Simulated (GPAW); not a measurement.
# Angle-resolved view of bilayer T-SnS2, part 4 of 5

How far below the vacuum do the levels of bilayer T-SnS2 lie, and where along the normal do they sit? Spin–orbit coupling is left out of the bands unless a step names it.

GPAW 26.7.0; DFT, PBEsol, PAW datasets of GPAW, plane waves, scalar-relativistic.

So far, gap on the k-mesh (eV): step 2 (the crystal that the slab is cut from) 1.34.

**5. Before relaxation**

The unrelaxed cell shows how much of the result comes from relaxation.

File run.py:

```python
import json
import numpy as np
from ase import Atoms
from ase.parallel import paropen
from gpaw import GPAW, PW, FermiDirac, Mixer, MixerDif, setup_paths

setup_paths.insert(0, '.')
atoms = Atoms(['S', 'Sn', 'S', 'S', 'Sn', 'S'],
              cell=[[3.675847, 0.0, 0.0], [-1.837923, 3.183377, 0.0], [0.0, 0.0, 24.091539]],
              scaled_positions=[[0.333333, 0.666667, 0.688687], [0.666667, 0.333333, 0.62805], [0.0, 0.0, 0.567397], [0.666667, 0.333333, 0.432603], [0.333333, 0.666667, 0.371965], [0.0, 0.0, 0.311313]],
              pbc=(True, True, True))
params = dict(mode=PW(420),
              xc='PBEsol',
              kpts={'size': (12, 12, 1), 'gamma': True},
              occupations=FermiDirac(0.02),
              nbands=-9,
              maxiter=200,
              txt='gs.txt',
              mixer=Mixer(0.05, 8, 80))
atoms.calc = calc = GPAW(**params)
atoms.get_potential_energy()
ef = calc.get_fermi_level()
nk, ns = len(calc.get_ibz_k_points()), calc.get_number_of_spins()
out = dict(free=atoms.get_potential_energy(force_consistent=True), ef=ef, nel=calc.get_number_of_electrons(), cell=atoms.cell[:], frac=atoms.get_scaled_positions(wrap=False),
           eig=[[calc.get_eigenvalues(k, s) for k in range(nk)] for s in range(ns)], forces=atoms.get_forces(apply_constraint=False))
out['v'] = calc.get_electrostatic_potential().mean(axis=(0, 1))
out['site_potential'] = calc.get_atomic_electrostatic_potentials()
dos = calc.dos(shift_fermi_level=False)
e = ef + np.arange(-30, 12, 0.05)
out['e'], out['dos'] = e - ef, dos.raw_dos(e, width=0.12)
kpts = [[0.333333, 0.333333, 0.0], [0.316667, 0.316667, 0.0], [0.3, 0.3, 0.0], [0.283333, 0.283333, 0.0], ..., [0.35, 0.3, 0.0]]  # list cut here
bands = calc.fixed_density(kpts=kpts, symmetry='off', txt='bands.txt', convergence={'bands': -2})
out['band_e'] = [[bands.get_eigenvalues(k, s) for k in range(len(kpts))] for s in range(ns)]
bands.write('bands.gpw', mode='all')
with paropen('out.json', 'w') as f:
    json.dump(out, f, default=lambda a: a.tolist())
```

Launch:

```sh
$ gpaw-setup -f PBEsol S > setup.log
$ gpaw-setup -f PBEsol Sn > setup.log
$ OMP_NUM_THREADS=1 mpirun -n 4 gpaw python run.py > run.log
```

Numbers of over 12 decimals in the logs are rounded to 6 here.

Output:

```text
__  _  _
 | _ |_)|_||  |
 |__||  | ||/\| - 26.7.0

units:  Angstrom and eV
cores:  4
OpenMP: True

Versions:

Paths:

Git-hashes:

OMP_NUM_THREADS: 1

Environment variables:
  GPAW_CPUPY:          False
  GPAW_DEBUG:          False
  GPAW_MPI_BACKEND:    cgpaw
  GPAW_MPI_OPTIONS:    None
  GPAW_NO_C_EXTENSION: False
  GPAW_NO_GPU_MPI:     False
  GPAW_TRACE:          False
  GPAW_USE_GPUS:       False

Input parameters:
  mode=PW(ecut=420.0),
  kpts=MonkhorstPack(size=(12, 12, 1), gamma=True),
  maxiter=200,
  mixer=Pulay(name='pulay', nmaxold=8, beta=0.05, weight=80, sigma=0.015, g_ss=None),
  nbands=-9,
  occupations=Occupations(name='fermi-dirac', width=0.02, fixmagmom=False),
  xc=XC(name='PBEsol')

Diagonalizing LCAO Hamiltonian
Converting LCAO to pw mode

        S

            Sn

       S

            S
        Sn

       S

Atoms  # Å, Bohr magnetons
|   | symbol |         x |        y |         z |    initial magnetic moments |
|---|--------|-----------|----------|-----------|-----------------------------|
| 0 |      S | -0.000002 | 2.122252 | 16.591530 | ( 0.0000,  0.0000,  0.0000) |
| 1 |     Sn |  1.837926 | 1.061125 | 15.130691 | ( 0.0000,  0.0000,  0.0000) |
| 2 |      S |  0.000000 | 0.000000 | 13.669467 | ( 0.0000,  0.0000,  0.0000) |
| 3 |      S |  1.837926 | 1.061125 | 10.422072 | ( 0.0000,  0.0000,  0.0000) |
| 4 |     Sn | -0.000002 | 2.122252 |  8.961209 | ( 0.0000,  0.0000,  0.0000) |
| 5 |      S |  0.000000 | 0.000000 |  7.500009 | ( 0.0000,  0.0000,  0.0000) |

Unit cell  # Å
| periodic |         x |        y |         z |   lengths |     angles |
|----------|-----------|----------|-----------|-----------|------------|
|      yes |  3.675847 | 0.000000 |  0.000000 |  3.675847 |  90.000000 |
|      yes | -1.837923 | 3.183377 |  0.000000 |  3.675847 |  90.000000 |
|      yes |  0.000000 | 0.000000 | 24.091539 | 24.091539 | 119.999992 |

Number of symmetries: 1
Symmetry operations  # r_c * U_cc + t_c -> r_c
|   | kind |            matrix            |
|---|------|------------------------------|
| 0 |  E   |  1, 0, 0,  0, 1, 0,  0, 0, 1 |

BZ-sampling:
  Number of BZ points: 144
  Number of IBZ points: 74

  Monkhorst-Pack size: [12, 12, 1]
  Monkhorst-Pack shift: [0.041667, 0.041667, 0.0]

K-points  # in reciprocal-cell coordinates
|     |                                coordinates |     weight |
|-----|--------------------------------------------|------------|
|   0 | ( -0.00000000,  -0.00000000,   0.00000000) | 0.00694444 |
|   1 | ( -0.00000000,   0.08333333,   0.00000000) | 0.01388889 |
|   2 | ( -0.00000000,   0.16666667,   0.00000000) | 0.01388889 |
|   3 | ( -0.00000000,   0.25000000,   0.00000000) | 0.01388889 |
|   4 | ( -0.00000000,   0.33333333,   0.00000000) | 0.01388889 |
|   5 | ( -0.00000000,   0.41666667,   0.00000000) | 0.01388889 |
|   6 | ( -0.00000000,   0.50000000,   0.00000000) | 0.00694444 |
|   7 | (  0.08333333,  -0.41666667,   0.00000000) | 0.01388889 |
|   8 | (  0.08333333,  -0.33333333,   0.00000000) | 0.01388889 |
|   9 | (  0.08333333,  -0.25000000,   0.00000000) | 0.01388889 |
| ... |                                            |            |
|  73 | (  0.50000000,   0.50000000,   0.00000000) | 0.00694444 |

Plane wave coefficients: 5580
Cutoff: 420.0 eV

Spin-components: 1 (collinear spins)
Bands:           35
Projectors:      32
Spin-degeneracy: 2
Datatype:        complex128

  Storage: CPU
  Wave functions: 228_624_480 bytes (57_156_120 per core)
  Projectors: 169_835_328 bytes (42_458_832 per core)

Parallelization:
  kpt:    4
  domain: 1
  band:   1

Density:
  Valence electrons: 52.0
  Components: 1
  Grid points: [ 18  18 120]
  Charge: 0.0  # |e|

Potential:
  Grid points: [ 18  18 120]

species:
  S:
    name:    Sulfur
    Z:       16.0
    valence: 6
    core:    10
    charge:  0.0  # [|e|]
    compensation charges:
      type: gauss
      rc: 0.24  # [Å]
      lmax: 2
    cutoffs:
      filter: 1.77  # [Å]
      core: 1.66  # [Å]
    projectors
    | kind |    occ | energy [eV] | rcut [Å] |
    |------|--------|-------------|----------|
    |   3s |  2.000 |     -17.192 |    0.974 |
    |   3p |  4.000 |      -6.978 |    0.979 |
    |    s |        |      10.020 |    0.974 |
    |    p |        |      20.234 |    0.979 |
    |    d |        |       0.000 |    0.900 |

    Using partial waves for S as LCAO basis

  Sn:
    name:    Tin
    Z:       50.0
    valence: 14
    core:    36
    charge:  0.0  # [|e|]
    compensation charges:
      type: gauss
      rc: 0.38  # [Å]
      lmax: 2
    cutoffs:
      filter: 2.23  # [Å]
      core: 2.35  # [Å]
    projectors
    | kind |    occ | energy [eV] | rcut [Å] |
    |------|--------|-------------|----------|
    |   5s |  2.000 |     -10.584 |    1.201 |
    |   5p |  2.000 |      -3.711 |    1.270 |
    |   4d | 10.000 |     -25.798 |    1.185 |
    |    s |        |      16.628 |    1.201 |
    |    p |        |      23.501 |    1.270 |
    |    d |        |       1.413 |    1.185 |

    Using partial waves for Sn as LCAO basis

Reference energy: -379232.604010  # eV

eigensolver:
  PPCG
  Converge bands: occupied
  niter=2

density mixing:
  Pulay-Mixer
  Linear mixing parameters: 0.05
  Old densities: 8
  Fourier metric: weight=80, sigma=0.015

occupation numbers:
  Fermi-Dirac:
    width: 0.0200  # eV

poisson solver:
  ecut: 3360.0  # eV

xc functional:
  name: PBEsol with 2 nearest neighbor stencil

Initialization done in: 4.155 s

convergence criteria:
- Maximum [total energy] change in last 3 cyles: 0.0005 eV / valence electron
- Maximum integral of absolute [dens]ity change: 0.0001 electrons / valence electron
- Maximum integral of absolute [eigenst]ate change: 4e-08 eV^2 / valence electron
maximum number of iterations: 200

SCF iterations
|iter     |     time |      energy | eigst |  dens |
|---------|----------|-------------|-------|-------|
|iter:   1|       0s |  -29.534404 | +0.19 |       |
|iter:   2|       4s |  -29.407457 | -1.46 | -1.15 |
|iter:   3|       8s |  -28.885469 | -1.99 | -1.21 |
|iter:   4|      12s |  -28.768527 | -1.87 | -1.38 |
|iter:   5|      16s |  -28.710358 | -2.44 | -1.62 |
|iter:   6|      20s |  -28.737294 | -2.53 | -1.86 |
|iter:   7|      24s |  -28.701492 | -2.82 | -2.01 |
|iter:   8|      27s |  -28.701519 | -4.29 | -2.92 |
|iter:   9|      32s |  -28.701384c| -4.82 | -2.95 |
|iter:  10|      36s |  -28.701425c| -5.24 | -3.11 |
|iter:  11|      40s |  -28.701386c| -5.46 | -3.43 |
|iter:  12|      44s |  -28.701389c| -6.57 | -3.79 |
|iter:  13|      48s |  -28.701391c| -7.21 | -4.06c|
|iter:  14|      52s |  -28.701392c| -7.60c| -4.25c|

Converged in 14 steps
SCF loop duration: 55.283 s (3.949 s/step)
Energy contributions relative to reference atoms: (reference = -379232.604010)

Energy contributions:
  Kinetic:          37.249046
  Coulomb:         -34.832837
  Zero:              0.126635
  External:          0.000000
  Xc:              -31.244237
  Entropy:          -0.000000
  Spinorbit:         0.000000
  ----------------------------
  Free energy:     -28.701392
  Extrapolated:    -28.701392

dipole moment: (-11.800585, -20.441168, 0.000634)  # |e|*Ang

Fermi level: -0.455
Eigenvalues  # (at kpt = [-0.000, -0.000, 0.000])
| band index |      eig [eV] | occ [0-2] |
|------------|---------------|-----------|
|          0 |       -22.077 |     2.000 |
|        ... |               |           |
|         18 |        -1.950 |     2.000 |
|         19 |        -1.918 |     2.000 |
|         20 |        -1.918 |     2.000 |
|         21 |        -1.818 |     2.000 |
|         22 |        -1.552 |     2.000 |
|         23 |        -1.552 |     2.000 |
|         24 |        -1.516 |     2.000 |
|         25 |        -1.516 |     2.000 |
|         26 |         0.780 |     0.000 |
|         27 |         1.280 |     0.000 |
|         28 |         2.235 |     0.000 |
|         29 |         2.277 |     0.000 |
|         30 |         3.906 |     0.000 |
|         31 |         3.906 |     0.000 |
|         32 |         3.944 |     0.000 |
|         33 |         3.944 |     0.000 |
|         34 |         5.007 |     0.000 |

Gap: 1.476 eV
Transition (v -> c):
  (s=0, k=24, n=25, [0.17, -0.00, 0.00]) -> (s=0, k=73, n=26, [0.50, 0.50, 0.00])
Direct/indirect transitions are different
Direct gap: 1.696 eV
Transition at: (s=0, k=6, n=25, [-0.00, 0.50, 0.00])

Forces  # eV/Ang
|        x |        y |        z |
|----------|----------|----------|
|  0.00002 | -0.00002 |  0.00537 |  # S    0
| -0.00002 |  0.00001 |  0.00621 |  # Sn   1
| -0.00000 | -0.00001 | -0.02363 |  # S    2
| -0.00003 |  0.00000 |  0.03265 |  # S    3
|  0.00002 | -0.00001 | -0.00897 |  # Sn   4
|  0.00002 |  0.00001 | -0.01176 |  # S    5

Force computation time: 0.382  # s

timing:  # [seconds]
  Total:  197.302  # ━━━━━━━━━━━━━━━━━━━━━━━━━━━━━━━━━━━━━━━━━━━━━━━━━━━━━━━━
  Init:     3.640  # ━
  SCF:     55.283  # ━━━━━━━━━━━━━━━╸
  Forces:   0.382  #

Max RSS: 398.477  # MiB
```

Wall time 3.3 min (4 MPI ranks of Intel Xeon 6975P-C (Granite Rapids), shared host).

Numbers from this step:

| Quantity | Value |
| --- | --- |
| Fermi energy | -0.4547 eV |
| gap on the k-mesh | 1.476 eV |
| ionisation potential, upper face | 6.802 eV |
| upper vacuum level less the lowest empty level (Kohn–Sham affinity) | 5.326 eV |
| ionisation potential, lower face | 6.802 eV |

A(k,E), total over k along the path and E. Zero: valence-band maximum.

Values in eV⁻¹, 12 rows by 16 columns, each cell a mean:
```
0.2 0.4 0.7 1.3 2.6 2.3 2.2 2.2 1.9 1.7 1.7 1.6 1.6 1.5 0.3 0.2
0.1 0.1 0.2 0.2 0.4 1.4 1.7 1.7 1.0 0.3 0.2 0.3 0.4 0.2 0.1 0.1
1.6 1.6 1.6 1.7 1.7 1.6 1.3 1.5 1.7 1.4 0.4 0.2 0.1 0.2 1.1 1.6
0.3 0.3 0.2 0.2 0.2 0.3 0.9 0.6 0.2 0.5 1.5 1.6 1.5 1.6 0.7 0.3
0.2 0.2 0.2 0.2 0.3 0.3 0.5 0.4 0.3 0.3 0.3 0.4 0.6 0.3 0.2 0.2
2.1 1.9 1.9 2.2 3.4 4.4 6.2 5.1 3.0 2.8 3.0 3.1 3.0 2.8 2.1 2.1
1.6 1.8 2.3 3.1 2.5 4.0 2.5 3.6 4.3 3.0 1.2 0.9 0.9 1.0 1.6 1.6
0.4 1.5 1.7 1.6 3.0 0.7 0.2 0.3 1.6 1.9 3.1 3.2 3.2 2.7 1.6 0.4
4.0 2.6 2.6 2.3 0.4 0.1 0.1 0.1 0.2 1.4 1.2 0.4 0.4 1.0 2.3 4.0
1.2 1.5 0.9 0.2 0.3 0.6 0.7 0.7 0.5 0.3 0.8 1.6 1.7 1.7 1.7 1.2
0.1 0.2 0.3 1.4 1.5 1.2 1.1 1.1 1.4 1.6 0.7 0.2 0.2 0.2 0.2 0.1
0.5 1.2 1.5 0.4 0.1 0.1 0.1 0.1 0.1 0.2 1.1 1.6 1.2 1.1 0.7 0.4
```
Columns: k along the path (Å⁻¹) from 0 to 2.70; rows upwards: E (eV) from -6.76 to 5.41.

Peaks of A(k,E) at the labelled points: for each region the eleven nearest the zero at most, each over 6 % of that point's highest, and the highest may be left out; weight and spread sum the levels within three half widths or 0.3 eV, so near peaks share levels. Peaks of the spectral function, the first 40 of 57 rows:

```csv
point,weight on,E (eV),A (1/eV),weight near the peak,rms spread of levels (eV)
K,total,-3.62,8.022,6,0.215
K,total,-3.18,5.203,5,0.209
K,total,-0.64,6.076,4,0.124
K,total,2.72,4.242,2,0.012
K,top,-3.62,2.545,1.86,0.208
K,top,-3.18,1.484,1.465,0.201
K,top,-0.62,1.886,1.176,0.115
K,top,2.72,1.398,0.653,0.002
K,middle,-3.62,2.545,2.011,0.221
K,middle,-3.18,1.909,1.68,0.212
K,middle,-0.64,2.267,1.493,0.124
K,middle,2.72,1.39,0.655,0.012
Γ,total,-5.04,2.469,2,0.18
Γ,total,-4.7,2.472,2,0.18
Γ,total,-1.14,2.918,1,0
Γ,total,-0.52,11.05,9,0.191
Γ,total,-0.16,9.969,9,0.191
Γ,total,2.18,2.431,1,0
Γ,total,2.68,2.463,1,0
Γ,total,3.66,4.302,2,0.021
Γ,total,5.32,6.325,3,0.018
Γ,top,-5.04,0.816,0.676,0.18
Γ,top,-4.7,0.851,0.676,0.18
Γ,top,-1.14,0.861,0.296,0
Γ,top,-0.52,3.233,2.606,0.189
Γ,top,-0.16,2.859,2.606,0.189
Γ,top,2.18,0.822,0.34,0
Γ,top,2.68,0.842,0.344,0
Γ,top,3.64,1.359,0.629,0.021
Γ,top,5.32,2.445,1.162,0.017
Γ,middle,-5.04,0.796,0.61,0.179
Γ,middle,-4.7,0.716,0.61,0.179
Γ,middle,-1.14,1.046,0.354,0
Γ,middle,-0.52,4.058,3.395,0.194
Γ,middle,-0.14,3.866,3.395,0.194
Γ,middle,2.18,0.629,0.256,0
Γ,middle,2.68,0.608,0.241,0
Γ,middle,3.64,1.274,0.595,0.021
Γ,middle,5.32,1.334,0.63,0.018
M,total,-4.38,4.123,2,0.032
```

The planar mean, electrostatic potential oscillates, so the rows of the table below give means over windows of 1 Å about each position, cut where the curve ends. Its maxima inside the range that stand out by 2 % of the span (Å: eV): 8.1: -4.27, 9.7: -4.34, 12.0: 6.40, 14.4: -4.34, 16.0: -4.28. Its minima: 7.5: -12.4, 8.9: -15.3, 10.4: -12.3, 13.7: -12.3, 15.2: -15.3, 16.6: -12.4.

From the valence-band maximum. Table of planar mean, electrostatic potential by z; means over each step:

z (Å), planar mean, electrostatic potential (eV) and a bar from the least value:
```
        0        6.8 ##############################
        1        6.8 ##############################
        2        6.8 ##############################
        3        6.8 ##############################
        4        6.8 ##############################
        5        6.8 ##############################
        6        6.3 #############################
        7       -2.3 ################
        8       -7.2 ########
        9      -12.1 
       10       -7.6 #######
       11       -0.9 ##################
       12        6.1 #############################
       13        0.5 ####################
       14       -8.0 #######
       15      -11.8 
       16       -7.0 ########
       17       -3.8 #############
       18        6.1 #############################
       19        6.8 ##############################
       20        6.8 ##############################
       21        6.8 ##############################
       22        6.8 ##############################
       23        6.8 ##############################
```

The DOS has structure finer than the step of the table below, so its rows give means over 0.5 eV, whole bins alone (the curve runs from -22.1 to 4.99 eV). Peaks (eV: height): -20.61: 77.5, -11.01: 10.9, -0.31: 13.1.

DOS against E, zero at the valence-band maximum; means over each step:

| E (eV) | DOS (states/eV/cell) |
| --- | --- |
| -21.5 | 0 |
| -21.0 | 7.35 |
| -20.5 | 32.6 |
| -20.0 | 0.00692 |
| -19.5 | 0 |
| -19.0 | 0 |
| -18.5 | 0 |
| -18.0 | 0 |
| -17.5 | 0 |
| -17.0 | 0 |
| -16.5 | 0 |
| -16.0 | 0 |
| -15.5 | 0 |
| -15.0 | 0 |
| -14.5 | 0 |
| -14.0 | 2.4e-4 |
| -13.5 | 0.586 |
| -13.0 | 1.38 |
| -12.5 | 1.50 |
| -12.0 | 2.06 |
| -11.5 | 4.01 |
| -11.0 | 6.33 |
| -10.5 | 0.131 |
| -10.0 | 0 |
| -9.5 | 0 |
| -9.0 | 0 |
| -8.5 | 0 |
| -8.0 | 0 |
| -7.5 | 7.8e-4 |
| -7.0 | 1.47 |
| -6.5 | 2.40 |
| -6.0 | 1.32 |
| -5.5 | 1.31 |
| -5.0 | 1.34 |
| -4.5 | 0.886 |
| -4.0 | 3.44 |
| -3.5 | 2.52 |
| -3.0 | 3.10 |
| -2.5 | 4.35 |
| -2.0 | 4.97 |
| -1.5 | 2.36 |
| -1.0 | 4.95 |
| -0.5 | 9.30 |
| 0.0 | 4.29 |
| 0.5 | 0.00264 |
| 1.0 | 0.00130 |
| 1.5 | 0.534 |
| 2.0 | 1.68 |
| 2.5 | 3.57 |
| 3.0 | 2.20 |
| 3.5 | 0.0484 |
| 4.0 | 0.331 |
| 4.5 | 1.16 |

Side by side:

| quantity | this run | base run | difference |
| --- | --- | --- | --- |
| ionisation potential, upper face (eV) | 6.8018 | 6.6695 | 0.132 |
| upper vacuum level less the lowest empty level (Kohn–Sham affinity) (eV) | 5.3258 | 5.2483 | 0.0775 |
| gap on the k-mesh (eV) | 1.4760 | 1.4213 | 0.0547 |

One result that differs is the gap on the k-mesh, 1.48 eV against 1.42 eV.

(Part 4 of 5 ends here.)

[Logs are printed without paths, hosts, clocks, repeated set-up lines and the standing remarks that a program may print on its own settings, such as how far it seeks lower states.]

[Hosts, paths, dates, database ids (printed as entryN), source tags and the programs' standing remarks are cut or masked in the printed files.]

[Maps of the electrostatic potential energy from the unnamed code leave out the sawtooth potential of an applied field or a dipole correction, so their vacuum need not be flat; work functions include it.]
